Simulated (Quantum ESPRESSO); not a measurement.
# NaI (Fm-3m): potentials for phonons, part 3 of 3

Wanted: the same phonon run on NaI (Fm-3m) at several levels.

Quantum ESPRESSO 7.5; DFT LDA, scalar-relativistic, plane waves, PseudoDojo norm-conserving pseudopotentials.

So far, mean static dielectric tensor (ions relaxed, fixed cell): step 6 (zone-centre analysis) 6.95.

## Step 10: Zone-centre response, LDA, JTH PAW

Level of this step: DFT LDA, scalar-relativistic, plane waves, JTH PAW pseudopotentials (Quantum ESPRESSO).

It starts from a fresh copy of the ground state of step 9.

File ph.in:

```
phonons
 &inputph
    prefix='x',
    outdir='./tmp',
    fildyn='g.dyn',
    tr2_ph=1.0d-18,
    epsil=.true.,
 /
0.000000000000 0.000000000000 0.000000000000
```

Started as:

```bash
OMP_NUM_THREADS=1 mpirun -n 4 ph.x -nk 4 -in ph.in > ph.out
```

Log:

```text
[banners, grids, parts of the stress and lines that vanish by symmetry left out]
[banner, memory and clock lines left out]
Program PHONON v.7.5

[...]
Exchange-correlation= PW
                           (   1   4   0   0   0   0   0)
[...]
kinetic-energy cut-off    =      50.0000  Ry
     charge density cut-off    =     250.0000  Ry
     convergence threshold     =      1.0E-18
[...]
Exchange-correlation= PW
                           (   1   4   0   0   0   0   0)
[...]
q = (   0.0000000   0.0000000   0.0000000 )
     49 Sym.Ops. (with q -> -q+G )
     G cutoff =  437.7036  (  27221 G-vectors)     FFT grid: ( 45, 45, 45)
     G cutoff =  350.1629  (  19579 G-vectors)  smooth grid: ( 40, 40, 40)
     number of k points=    29
[...]
Mode symmetry, O_h (m-3m)  point group:
[...]
Dielectric constant
[...]
End of electric fields calculation
          Dielectric constant in cartesian axis
[...]
Ey  (       -0.00000        1.18060        0.00000 )
      Ez  (       -0.00000        0.00000        1.18060 )
           atom    2  I     Mean Z*:       -1.15561
      Ex  (       -1.15561        0.00000        0.00000 )
      Ey  (        0.00000       -1.15561       -0.00000 )
      Ez  (       -0.00000       -0.00000       -1.15561 )
          Effective charges Sum: Mean:        0.02500
[...]
Effective charges (d Force / dE) in cartesian axis with asr applied:
           atom    1  Na    Mean Z*:        1.16810
[...]
atom    2  I     Mean Z*:       -1.16810
[...]
q = (    0.000000000   0.000000000   0.000000000 )
[...]
freq (    1) =       0.038105 [THz] =       1.271050 [cm-1]
     freq (    2) =       0.038105 [THz] =       1.271050 [cm-1]
     freq (    3) =       0.038105 [THz] =       1.271050 [cm-1]
     freq (    4) =       4.142781 [THz] =     138.188297 [cm-1]
     freq (    5) =       4.142781 [THz] =     138.188297 [cm-1]
     freq (    6) =       4.142781 [THz] =     138.188297 [cm-1]
[...]
Mode symmetry, O_h (m-3m)  point group:
     freq (   1-   3) =          1.3  [cm-1]   --> T_1u G_15  G_4- I
     freq (   4-   6) =        138.2  [cm-1]   --> T_1u G_15  G_4- I
```

It took 75 s on 4 MPI ranks of Intel Xeon at 2.70GHz, shared host.

This step gave:

- miss of the charge sum rule: 0.02499 e
- largest acoustic frequency at the zone centre before the sum rule: 1.27 cm⁻¹
- highest optical zone-centre mode (no LO-TO term): 138.2 cm⁻¹
- lowest optical zone-centre mode: 138.2 cm⁻¹
- mean high-frequency dielectric constant: 3.668
- largest Born charge in size (third of the trace): 1.181 e

Born charge (rows field, columns displacement), before the sum rule (e), principal values of the symmetric part by kind of site:

```csv
atom,atoms with these values,low,middle,high,mean
Na1,1,1.18,1.18,1.18,1.18
I2,1,-1.16,-1.16,-1.16,-1.16
```

In full for Na1:

```
1.18 0.00 0.00
0.00 1.18 0.00
0.00 0.00 1.18
```

The acoustic modes at Γ come out as far as 1.3 cm⁻¹ from zero, where they should vanish, a small numerical error; the Born charges miss their sum rule by 0.025 e, which is fair.

## Step 11: Zone-centre analysis, LDA, JTH PAW

File dynmat.in:

```
 &input
    fildyn='g.dyn',
    asr='simple',
    fileig='dynmat.eig',
    lperm=.true.,
 /
```

Started as:

```bash
dynmat.x -in dynmat.in > dynmat.out
```

Log:

```text
[banners, grids, parts of the stress and lines that vanish by symmetry left out]
[banner, memory and clock lines left out]
Program DYNMAT v.7.5

     Reading Dynamical Matrix from file g.dyn
     ...Force constants read
     ...epsilon and Z* read
     A direction for q was not specified:TO-LO splitting will be absent

     Polarizability (A^3 units)
     multiply by 0.529306 for Clausius-Mossotti correction
        12.782946    0.000000    0.000000
         0.000000   12.782946   -0.000000
[...]
IR activities are in (D/A)^2/amu units

# mode   [cm-1]    [THz]      IR
    1     -0.00   -0.0000    0.0000
    2      0.00    0.0000    0.0000
    3      0.00    0.0000    0.0000
    4    138.15    4.1418    1.6174
    5    138.15    4.1418    1.6174
    6    138.15    4.1418    1.6174

Electronic dielectric permittivity tensor (relative, adimensional)
[...]
... with zone-center polar mode contributions
[...]
-0.000000    6.669317    0.000000
        -0.000000    0.000000    6.669317
```

The job ended after 0.63 s (1 thread).

Read from the output:

* mean static dielectric constant: 6.669

Unit eigenvectors of the mass-weighted matrix after the sum rule; no LO-TO term. The modes at Γ (shares of kinetic energy by element, %):

```csv
mode,frequency (cm⁻¹),symmetry,Na %,I %
1,0.0,acoustic,15,85
2,0.0,acoustic,15,85
3,0.0,acoustic,15,85
4,138.2,T1u,85,15
5,138.2,T1u,85,15
6,138.2,T1u,85,15
```

With LDA and JTH PAW the highest optical mode lies at 138 cm⁻¹, +6.0 % from the first level, in a cell 1.9 % smaller.

## Step 12: All levels side by side

Simple sum rule. Levels:

```csv
functional,potentials,ecutwfc (Ry),k mesh,volume (Å³/atom),pressure (GPa),gap (eV),optical mode 1 (cm⁻¹),optical mode 2 (cm⁻¹),optical mode 3 (cm⁻¹),mean ε∞,CPU time (s)
LDA,PseudoDojo norm-conserving,88,8x8x8,30.7,0,3.612,130.3,130.3,130.3,3.643,930.8
LDA,JTH PAW,50,8x8x8,30.11,-0.01,3.671,138.2,138.2,138.2,3.668,319.6
```

## Step 13: Outcome

| Property | Result |
| --- | --- |
| space group after relaxation | Fm-3m |
| volume per atom | 30.7 Å³ |
| gap on the k-mesh | 3.61 eV |
| highest optical zone-centre mode (no LO-TO term) | 130.3 cm⁻¹ |
| highest mode moved by the LO-TO term | 180.0 cm⁻¹ |
| mean high-frequency dielectric constant | 3.64 |
| largest Born charge in size (third of the trace) | 1.17 e |
| mean static dielectric constant | 6.95 |
| imaginary optical modes at the zone centre, first level (no q mesh in this session) | none |
| highest listed optical mode, LDA with PseudoDojo NC | 130.3 cm⁻¹ |
| highest listed optical mode, LDA with JTH PAW | 138.2 cm⁻¹ |

What this shows: Counted from their means, the levels span 1.9 % in volume and 5.8 % in the highest listed mode, with one functional throughout. Left out of this account: PBE+D3(BJ) with GBRV ultrasoft, since it is gradient-corrected and no frozen-mode check or second program bears its response out; PBE with PseudoDojo NC, since it is gradient-corrected and no frozen-mode check or second program bears its response out; Wu-Cohen GGA with GBRV ultrasoft, since it is gradient-corrected and no frozen-mode check or second program bears its response out; vdW-DF-cx with GBRV ultrasoft, since it is gradient-corrected and no frozen-mode check or second program bears its response out. What is said of the levels holds for those shown. At the LDA level the optical modes of NaI (Fm-3m) at the zone centre (no LO-TO term) lie at 130 cm⁻¹. Along the directions run, the highest mode that the macroscopic field moves lies at 180 cm⁻¹. Lattice motion raises the mean dielectric constant from 3.643 to 6.951. The Born charge of I is -1.169 e against a formal charge of -1, somewhat above it. The Lyddane-Sachs-Teller relation holds: (ωLO/ωTO)² is 1.91 and ε₀/ε∞ is 1.91. These are harmonic frequencies at zero temperature: anharmonic shifts and linewidths and thermal expansion are left out. Spin-orbit coupling is left out, which can matter for the heavy elements here.

[Host names and launcher messages were left out of these logs when they were recorded.]

[Logs are printed without paths, hosts, clocks, repeated set-up lines and the standing remarks that a program may print on its own settings, such as how far it seeks lower states.]

[Hosts, paths, dates, database ids (printed as entryN), source tags and the programs' standing remarks are cut or masked in the printed files.]
